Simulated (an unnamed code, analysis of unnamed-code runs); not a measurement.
**SnO2 (P4_2/mnm), nudged elastic band: V_O hop (2.9 Å) (q = +2)**

How high is the barrier when O changes place in SnO2 (P4_2/mnm)? The case: V_O hop (2.9 Å), charge +2, in a cell of 72 host atoms with 1 O taken out.

Calculated with the unnamed code; plane-wave PAW DFT, PBEsol; nudged elastic band between two relaxed defect structures at fixed charge in a uniform background; PAW set soft_1.

Most raw output is cut from this account.

**1. The starting structure**

The cell holds 71 atoms: 24 Sn and 47 O. Its edges and angles: a = 9.536 Å, b = 9.536 Å, c = 9.636 Å, α = 90.0°, β = 90.0°, γ = 90.0°. It derives from SnO2 (space group P4_2/mnm). Nearest the centre at fractional (0.375, 0.472, 0.417): O12 at 1.46 Å, Sn61 at 1.46 Å, O44 at 2.36 Å, Sn7 at 2.56 Å, O22 at 2.70 Å, O18 at 2.70 Å, Sn67 at 2.70 Å, O28 at 2.85 Å. The cell carries charge +2.

The cell's shortest repeat is 9.5 Å.

**2. Relaxation of the start point, charge +2**

The ends come first: from an unrelaxed start the top is counted from too high an energy, and the barrier comes out too low. Small random displacements break the symmetry of the ideal sites, so that the defect can distort if it gains by it. The charge of +2 is set by the electron count, and a uniform background keeps the cell neutral.

qp2.start/input.yaml

```yaml
crystal:
  lattice:
    - [9.53562392, 0.0, 0.0]
    - [0.0, 9.53562392, 0.0]
    - [0.0, 0.0, 9.63570775]
  atoms:
    - { symbol: Sn, position: [0.25, 0.25, 0.16666667] }
    - { symbol: Sn, position: [0.0, 0.0, 0.0] }
    - { symbol: O, position: [0.09686392, 0.40313608, 0.16666667] }
    - { symbol: O, position: [0.40313608, 0.09686392, 0.16666667] }
    - { symbol: O, position: [0.15313608, 0.15313608, 0.0] }
    - { symbol: O, position: [0.34686392, 0.34686392, 0.0] }
    - { symbol: Sn, position: [0.25, 0.25, 0.5] }
    - { symbol: Sn, position: [0.0, 0.0, 0.33333333] }
[... 59 atom lines left out ...]
    - { symbol: O, position: [0.59686392, 0.90313608, 0.83333333] }
    - { symbol: O, position: [0.90313608, 0.59686392, 0.83333333] }
    - { symbol: O, position: [0.65313608, 0.65313608, 0.66666667] }
    - { symbol: O, position: [0.84686392, 0.84686392, 0.66666667] }
total_charge: 2
basis:
  ecutwfc: 420
  xc_grid: 2
hamiltonian:
  xc: pbesol
  pseudopotentials: { kind: paw, paw: { folder: soft_1 }, xc_functional: pbe }
kpoints:
  mp_grid: { grid: [1, 1, 1], shift: [0.25, 0.25, 0.25] }
scf:
  occupations: { method: fixed }
  max_iter: 150
output:
  forces: true
relax:
  f_tol: 0.02
  max_steps: 70
  random_displacement: { amplitude: 0.03, seed: 206 }
```

Command:

```bash
$ dft run input.yaml --threads 4 --pin off --max-ram 8478MiB --backend cpu --events-out ev --progress --plain --runs-dir out
```

Elapsed: 92 s, on 4 threads of Arm Neoverse V1, shared host; peak memory 1.8 GiB.

The steps of the relaxation:

```csv
step,energy less that of the first step (eV),largest force component (eV/Å)
1,0.0000,2.5414
2,-1.7916,0.7974
3,-2.0815,0.1293
4,-2.0888,0.0897
5,-2.0926,0.0044
6,-2.0926,0.0044
```

The atoms that moved most (Å, from the sites as typed, ahead of the random displacement, the mean shift of all atoms taken out):

```csv
atom,dx,dy,dz,length
Sn25,-0.160,0.161,0.000,0.227
Sn61,0.124,-0.125,-0.140,0.225
Sn67,0.125,-0.124,0.139,0.225
O44,-0.090,0.091,0.000,0.128
O29,0.058,-0.087,0.057,0.119
O35,0.057,-0.086,-0.057,0.118
O27,-0.082,0.084,0.000,0.118
O34,0.086,-0.056,-0.057,0.117
```

Neighbours of O12 at the end:

| atom | distance (Å) |
| --- | --- |
| Sn61 | 2.037 |
| Sn7 | 2.088 |
| Sn1 | 2.126 |
| O11 | 2.650 |
| O44 | 2.843 |
| O22 | 2.855 |
| O9 | 2.918 |
| O3 | 2.924 |
| O10 | 2.973 |

Numbers from this step:

* free energy: -169177.4591 eV
* r.m.s. move of the farther half of the atoms: 0.04243 Å
* largest move from the ideal geometry of this structure, a common shift of the far atoms taken out: 0.2282 Å

The relaxation gained 2.093 eV and ended with a largest force component of 0.0044 eV/Å.

**3. Relaxation of the end point, charge +2**

The end point is relaxed in the same cell and settings, so that the two energies compare. Atoms more than 3.2 Å from the middle of the hop start where the first relaxation left them, the nearer ones on or close to their ideal places, with small random displacements.

qp2.end/input.yaml

```yaml
crystal:
  lattice:
    - [9.53562392, 0.0, 0.0]
    - [0.0, 9.53562392, 0.0]
    - [0.0, 0.0, 9.63570775]
  atoms:
    - { symbol: Sn, position: [0.24890901, 0.25046596, 0.16635374] }
    - { symbol: Sn, position: [0.00570593, -0.00564731, 9.371e-05] }
[... 4 atom lines left out ...]
    - { symbol: Sn, position: [0.25, 0.25, 0.5] }
[... 1 atom line left out ...]
    - { symbol: O, position: [0.09686392, 0.40313608, 0.5] }
[... 2 atom lines left out ...]
    - { symbol: O, position: [0.402986, 0.597014, 0.5] }
[... 5 atom lines left out ...]
    - { symbol: O, position: [0.34686392, 0.34686392, 0.66666667] }
[... 3 atom lines left out ...]
    - { symbol: O, position: [0.40313608, 0.59686392, 0.16666667] }
[... 2 atom lines left out ...]
    - { symbol: Sn, position: [0.25, 0.75, 0.5] }
[... 2 atom lines left out ...]
    - { symbol: O, position: [0.15313608, 0.65313608, 0.33333333] }
[... 9 atom lines left out ...]
    - { symbol: O, position: [0.60194893, 0.39826947, 0.15659813] }
[... 5 atom lines left out ...]
    - { symbol: O, position: [0.59686392, 0.40313608, 0.5] }
[... 16 atom lines left out ...]
    - { symbol: Sn, position: [0.5, 0.5, 0.33333333] }
[... 2 atom lines left out ...]
    - { symbol: O, position: [0.64597414, 0.65329188, 0.33607297] }
[... 2 atom lines left out ...]
    - { symbol: Sn, position: [0.5, 0.5, 0.66666667] }
[... 3 atom lines left out ...]
    - { symbol: O, position: [0.84553652, 0.84678942, 0.66707254] }
total_charge: 2
basis:
  ecutwfc: 420
  xc_grid: 2
hamiltonian:
  xc: pbesol
  pseudopotentials: { kind: paw, paw: { folder: soft_1 }, xc_functional: pbe }
kpoints:
  mp_grid: { grid: [1, 1, 1], shift: [0.25, 0.25, 0.25] }
scf:
  occupations: { method: fixed }
  max_iter: 150
output:
  forces: true
relax:
  f_tol: 0.02
  max_steps: 70
  random_displacement: { amplitude: 0.01, seed: 206 }
```

Elapsed: 81 s, on 4 threads; peak memory 1.8 GiB; 5.2 min of CPU time.

Step by step:

| step | energy less that of the first step (eV) | largest force component (eV/Å) |
| --- | --- | --- |
| 1 | 0.0000 | 2.7916 |
| 2 | -1.9068 | 0.6868 |
| 3 | -2.2031 | 0.1740 |
| 4 | -2.2167 | 0.0144 |
| 5 | -2.2167 | 0.0144 |

The atoms that moved most (Å, from the sites as typed, ahead of the random displacement):

```csv
atom,dx,dy,dz,length
Sn61,0.161,0.158,0.001,0.226
Sn7,-0.124,-0.128,0.138,0.225
Sn1,-0.115,-0.133,-0.137,0.222
O38,-0.133,-0.011,0.154,0.203
O64,0.151,0.081,-0.026,0.173
O50,-0.074,0.032,-0.098,0.127
O27,0.121,-0.023,-0.003,0.123
O17,-0.045,-0.062,0.094,0.121
```

Neighbours of O12 at the end:

| atom | distance (Å) |
| --- | --- |
| Sn61 | 2.039 |
| Sn67 | 2.094 |
| Sn25 | 2.098 |
| O44 | 2.571 |
| O18 | 2.886 |
| O28 | 2.894 |
| O34 | 2.914 |
| O29 | 2.939 |
| O70 | 2.972 |
| O35 | 2.997 |

Read from the output:

```
free energy                                                                                       : -169177.4683 eV
r.m.s. move of the farther half of the atoms                                                      : 0.04328 Å
largest move from the ideal geometry of this structure, a common shift of the far atoms taken out : 0.2273 Å
```

The relaxation gained 2.217 eV and ended with a largest force component of 0.014 eV/Å. The end lies 0.009 eV below the start.

**4. Nudged elastic band, charge +2**

5 movable images are laid between the ends on a pair-potential path, which keeps atoms from colliding in the first guess. Each image feels the true force across the path and a spring force along it. The highest image is set to climb to the top of the path.

This step: plane-wave PAW DFT, PBEsol; nudged elastic band between two relaxed defect structures at fixed charge in a uniform background; PAW set soft_1.

qp2.neb/input.yaml

```yaml
crystal:
  lattice:
    - [9.53562392, 0.0, 0.0]
    - [0.0, 9.53562392, 0.0]
    - [0.0, 0.0, 9.63570775]
  atoms:
    - { symbol: Sn, position: [0.24895384, 0.25040061, 0.16586314] }
    - { symbol: Sn, position: [0.00575076, -0.00571266, -0.00039689] }
    - { symbol: O, position: [0.0969005, 0.4041745, 0.16707202] }
    - { symbol: O, position: [0.40131743, 0.09585344, 0.16794663] }
    - { symbol: O, position: [0.15383008, 0.15157188, -0.00042729] }
    - { symbol: O, position: [0.34672593, 0.34726522, -0.00037811] }
    - { symbol: Sn, position: [0.24901709, 0.24947971, 0.49961597] }
    - { symbol: Sn, position: [-0.00430818, 0.00431056, 0.3309905] }
    - { symbol: O, position: [0.0938974, 0.4001092, 0.49960285] }
    - { symbol: O, position: [0.40066676, 0.09523137, 0.4996307] }
    - { symbol: O, position: [0.15312997, 0.15461874, 0.33262871] }
    - { symbol: O, position: [0.34695175, 0.35374347, 0.33556268] }
    - { symbol: Sn, position: [0.24897024, 0.25044055, 0.83333614] }
    - { symbol: Sn, position: [-0.00429111, 0.00433459, 0.66822227] }
    - { symbol: O, position: [0.09683945, 0.40415318, 0.83213884] }
    - { symbol: O, position: [0.40141503, 0.09599719, 0.83129016] }
    - { symbol: O, position: [0.1531957, 0.15458107, 0.6665799] }
    - { symbol: O, position: [0.34690635, 0.35391068, 0.66362305] }
    - { symbol: Sn, position: [0.25202664, 0.7480013, 0.1673908] }
    - { symbol: Sn, position: [-0.0003337, 0.50094403, -0.00039418] }
    - { symbol: O, position: [0.09922839, 0.90090463, 0.17065278] }
    - { symbol: O, position: [0.40560283, 0.59426012, 0.16886931] }
    - { symbol: O, position: [0.15614939, 0.65157825, -0.00040219] }
    - { symbol: O, position: [0.34858838, 0.84376781, -0.00037803] }
    - { symbol: Sn, position: [0.233471, 0.76660243, 0.49961535] }
    - { symbol: Sn, position: [-0.00039157, 0.49901135, 0.33344599] }
    - { symbol: O, position: [0.0885241, 0.91171263, 0.49961566] }
    - { symbol: O, position: [0.16230213, 0.64703463, 0.3388575] }
    - { symbol: O, position: [0.35322634, 0.83743968, 0.33887508] }
    - { symbol: Sn, position: [0.25204062, 0.74802045, 0.83183402] }
    - { symbol: Sn, position: [-0.00038055, 0.49904776, 0.66574508] }
    - { symbol: O, position: [0.09925005, 0.90093234, 0.82855473] }
    - { symbol: O, position: [0.40564031, 0.59430876, 0.83035899] }
    - { symbol: O, position: [0.16242231, 0.64698958, 0.66036932] }
    - { symbol: O, position: [0.35318807, 0.83756043, 0.66035644] }
    - { symbol: Sn, position: [0.7542152, 0.24582068, 0.16412805] }
    - { symbol: Sn, position: [0.49909156, 0.00037225, -0.00038572] }
    - { symbol: O, position: [0.60199375, 0.39820412, 0.15610753] }
    - { symbol: O, position: [0.90503158, 0.09482315, 0.16358388] }
    - { symbol: O, position: [0.65530821, 0.14932121, -0.00039232] }
    - { symbol: O, position: [0.85086026, 0.34458537, -0.00038671] }
    - { symbol: Sn, position: [0.74979884, 0.25023084, 0.49960905] }
    - { symbol: Sn, position: [0.50099312, 0.00039726, 0.3334704] }
    - { symbol: O, position: [0.5877319, 0.41247101, 0.49960574] }
    - { symbol: O, position: [0.9007396, 0.09913386, 0.49960624] }
    - { symbol: O, position: [0.64911404, 0.15951781, 0.33305667] }
    - { symbol: O, position: [0.84073329, 0.35067818, 0.33305717] }
    - { symbol: Sn, position: [0.75420934, 0.2458185, 0.83509012] }
    - { symbol: Sn, position: [0.50102769, 0.00042764, 0.66578087] }
    - { symbol: O, position: [0.60201236, 0.3982262, 0.84311114] }
    - { symbol: O, position: [0.9050546, 0.0948563, 0.83562813] }
    - { symbol: O, position: [0.64918901, 0.15947105, 0.66616574] }
    - { symbol: O, position: [0.84066954, 0.35076374, 0.66615411] }
    - { symbol: Sn, position: [0.74960385, 0.75105217, 0.16589138] }
    - { symbol: Sn, position: [0.49805834, 0.50198131, -0.00038855] }
    - { symbol: O, position: [0.5960324, 0.90332786, 0.16708149] }
    - { symbol: O, position: [0.90390954, 0.59848143, 0.16791388] }
    - { symbol: O, position: [0.65259992, 0.65348367, -0.00039129] }
    - { symbol: O, position: [0.8485876, 0.84607041, -0.00035288] }
    - { symbol: Sn, position: [0.75051335, 0.75100086, 0.49960796] }
    - { symbol: Sn, position: [0.5133233, 0.48664713, 0.31846375] }
    - { symbol: O, position: [0.60004232, 0.90627115, 0.49961974] }
    - { symbol: O, position: [0.90465396, 0.599225, 0.49958788] }
    - { symbol: O, position: [0.64601897, 0.65322653, 0.33558238] }
    - { symbol: O, position: [0.84556307, 0.84670529, 0.3326613] }
    - { symbol: Sn, position: [0.74963694, 0.7510854, 0.83336547] }
    - { symbol: Sn, position: [0.51338712, 0.48672826, 0.6807537] }
    - { symbol: O, position: [0.59600376, 0.90328508, 0.83215233] }
    - { symbol: O, position: [0.90402504, 0.5985761, 0.83129087] }
    - { symbol: O, position: [0.64615988, 0.6532203, 0.66366902] }
    - { symbol: O, position: [0.84558135, 0.84672407, 0.66658195] }
total_charge: 2
basis:
  ecutwfc: 420
  xc_grid: 2
hamiltonian:
  xc: pbesol
  pseudopotentials: { kind: paw, paw: { folder: soft_1 }, xc_functional: pbe }
kpoints:
  mp_grid: { grid: [1, 1, 1], shift: [0.25, 0.25, 0.25] }
scf:
  occupations: { method: fixed }
  max_iter: 150
output:
  forces: true
neb:
  images: 5
  f_tol: 0.04
  climbing: true
  initial_path: idpp
  max_iterations: 45
  order_check: false
  final_atoms:
    - { symbol: Sn, position: [0.23676733, 0.23634317, 0.15183884] }
    - { symbol: Sn, position: [-0.0040233, -0.00432658, -0.00254255] }
[... 4 atom lines left out ...]
    - { symbol: Sn, position: [0.23685999, 0.23642934, 0.51401427] }
[... 1 atom line left out ...]
    - { symbol: O, position: [0.10431428, 0.40311286, 0.4969661] }
[... 2 atom lines left out ...]
    - { symbol: O, position: [0.39747606, 0.58774619, 0.49389765] }
[... 5 atom lines left out ...]
    - { symbol: O, position: [0.34469169, 0.34411105, 0.66367541] }
[... 3 atom lines left out ...]
    - { symbol: O, position: [0.39710615, 0.58734, 0.17228686] }
[... 2 atom lines left out ...]
    - { symbol: Sn, position: [0.24940047, 0.75032837, 0.49916641] }
[... 2 atom lines left out ...]
    - { symbol: O, position: [0.15045975, 0.65592454, 0.33298101] }
[... 9 atom lines left out ...]
    - { symbol: O, position: [0.58788866, 0.39697365, 0.17222208] }
[... 5 atom lines left out ...]
    - { symbol: O, position: [0.58818199, 0.39719023, 0.49387764] }
[... 16 atom lines left out ...]
    - { symbol: Sn, position: [0.5167364, 0.51639777, 0.33307883] }
[... 2 atom lines left out ...]
    - { symbol: O, position: [0.66166708, 0.66161027, 0.33303659] }
[... 2 atom lines left out ...]
    - { symbol: Sn, position: [0.49824572, 0.49784472, 0.66526699] }
[... 3 atom lines left out ...]
    - { symbol: O, position: [0.84534281, 0.84467547, 0.66902051] }
```

It took 22 min on 4 threads; peak memory 5.1 GiB.

Images along the path:

```
image  path (Å)  energy (eV)     O12: x, y, z (Å)
    0     0.000       0.0000  3.308, 3.373, 3.233
    1     0.568       0.4378  3.206, 3.753, 3.495
    2     1.137       1.0447  3.237, 4.112, 3.876
    3     1.705       1.2628  3.351, 4.452, 4.264
    4     2.239       0.9534  3.467, 4.855, 4.504
    5     2.774       0.2383  3.598, 5.268, 4.663
    6     3.308      -0.0091  3.790, 5.605, 4.759
```

Read from the output:

```yaml
free_energy: -169176.1963 eV
barrier_forward: 1.263 eV
barrier_backward: 1.272 eV
end_less_start: -0.009149 eV
hop_length: 2.746 Å
```

Track of the atom that was set to move:

```
image  x (Å)  y (Å)  z (Å)  nearest neighbour  distance (Å)
    0  3.308  3.373  3.233                 Sn         2.037
    1  3.206  3.753  3.495                 Sn         1.992
    2  3.237  4.112  3.876                 Sn         1.956
    3  3.351  4.452  4.264                 Sn         1.972
    4  3.467  4.855  4.504                 Sn         1.999
    5  3.598  5.268  4.663                 Sn         2.035
    6   3.79  5.605  4.759                 Sn         2.039
```

The band met its tolerance of 0.04 eV/Å after 9 iterations, with image 3 on top (the start counts as 0). O12, which moves farthest between the ends, has 3 Sn at 2.04 to 2.13 Å nearest at the start and 2 Sn at 1.97 to 2.20 Å at the top.

**5. Single point at the start point, PBEsol, denser k-mesh**

Three single points on a mesh of more k-points (start, top, end) test the sampling. The start is shown; top and end are run alike.

This step: plane-wave PAW DFT, PBEsol; single point of a defect supercell on a structure of the PBEsol path; PAW set soft_1.

qp2.start.mesh/input.yaml

```yaml
crystal:
  lattice:
    - [9.53562392, 0.0, 0.0]
    - [0.0, 9.53562392, 0.0]
    - [0.0, 0.0, 9.63570775]
  atoms:
    - { symbol: Sn, position: [0.24895384, 0.25040061, 0.16586314] }
    - { symbol: Sn, position: [0.00575076, -0.00571266, -0.00039689] }
[... 4 atom lines left out ...]
    - { symbol: Sn, position: [0.24901709, 0.24947971, 0.49961597] }
[... 1 atom line left out ...]
    - { symbol: O, position: [0.0938974, 0.4001092, 0.49960285] }
[... 2 atom lines left out ...]
    - { symbol: O, position: [0.34695175, 0.35374347, 0.33556268] }
[... 5 atom lines left out ...]
    - { symbol: O, position: [0.34690635, 0.35391068, 0.66362305] }
[... 3 atom lines left out ...]
    - { symbol: O, position: [0.40560283, 0.59426012, 0.16886931] }
[... 2 atom lines left out ...]
    - { symbol: Sn, position: [0.233471, 0.76660243, 0.49961535] }
[... 2 atom lines left out ...]
    - { symbol: O, position: [0.16230213, 0.64703463, 0.3388575] }
[... 9 atom lines left out ...]
    - { symbol: O, position: [0.60199375, 0.39820412, 0.15610753] }
[... 5 atom lines left out ...]
    - { symbol: O, position: [0.5877319, 0.41247101, 0.49960574] }
[... 16 atom lines left out ...]
    - { symbol: Sn, position: [0.5133233, 0.48664713, 0.31846375] }
[... 2 atom lines left out ...]
    - { symbol: O, position: [0.64601897, 0.65322653, 0.33558238] }
[... 2 atom lines left out ...]
    - { symbol: Sn, position: [0.51338712, 0.48672826, 0.6807537] }
[... 3 atom lines left out ...]
    - { symbol: O, position: [0.84558135, 0.84672407, 0.66658195] }
total_charge: 2
basis:
  ecutwfc: 420
  xc_grid: 2
hamiltonian:
  xc: pbesol
  pseudopotentials: { kind: paw, paw: { folder: soft_1 }, xc_functional: pbe }
kpoints:
  mp_grid: { grid: [2, 2, 2], shift: [0.5, 0.5, 0.5] }
scf:
  occupations: { method: fixed }
  max_iter: 150
output:
  forces: true
  eigenvalues: true
checkpoint:
  write: "../qp2.start.mesh.run"
  compress: false
  write_wavefunctions: false
  write_every: 100000
```

Elapsed: 100 s, on 4 threads; peak memory 5.4 GiB.

Read from the output:

```
free energy : -169177.4639 eV
```

**6. Barrier from single points, PBEsol, denser k-mesh**

Analysis of the runs above: barrier from PBEsol single points on the PBEsol path; PAW set soft_1.

It gives:

```
barrier forward  : 1.263 eV
barrier backward : 1.263 eV
end less start   : 1.54e-4 eV
```

This gives 1.263 eV against the band's 1.263 eV (backward 1.263 against 1.272 eV). This mesh holds only the band's own point and its sign variants, so it tests the average over those and no finer sampling.

**7. Single point at the start point, LDA**

Three single points with LDA show how much the barrier depends on that choice; lattice and path are kept. The start is shown; top and end are run alike.

This step: plane-wave PAW DFT, LDA; single point of a defect supercell on a structure of the PBEsol path; PAW set soft_1.

qp2.start.lda/input.yaml, as its differences from qp2.start.mesh/input.yaml of step 5:

```diff
@@ -39,6 +39,6 @@
 hamiltonian:
-  xc: pbesol
+  xc: lda
   pseudopotentials: { kind: paw, paw: { folder: soft_1 }, xc_functional: pbe }
 kpoints:
-  mp_grid: { grid: [2, 2, 2], shift: [0.5, 0.5, 0.5] }
+  mp_grid: { grid: [1, 1, 1], shift: [0.25, 0.25, 0.25] }
 scf:
@@ -50,3 +50,3 @@
 checkpoint:
-  write: "../qp2.start.mesh.run"
+  write: "../qp2.start.lda.run"
   compress: false
```

Run time: 26 s. Hardware: 4 threads; peak memory 1.8 GiB.

Read from the output:

| Quantity | Value |
| --- | --- |
| free energy | -167229.8154 eV |

**8. Barrier from single points, LDA**

Analysis of the runs above: barrier from LDA single points on the PBEsol path; PAW set soft_1.

It gives:

| Quantity | Value |
| --- | --- |
| barrier forward | 1.313 eV |
| barrier backward | 1.322 eV |
| end less start | -0.009415 eV |

This gives 1.313 eV against the band's 1.263 eV.

[end of part 1 of 2]

[Logs are printed without paths, hosts, clocks, repeated set-up lines and the standing remarks that a program may print on its own settings, such as how far it seeks lower states.]

[Hosts, paths, dates, database ids (printed as entryN), source tags and the programs' standing remarks are cut or masked in the printed files.]
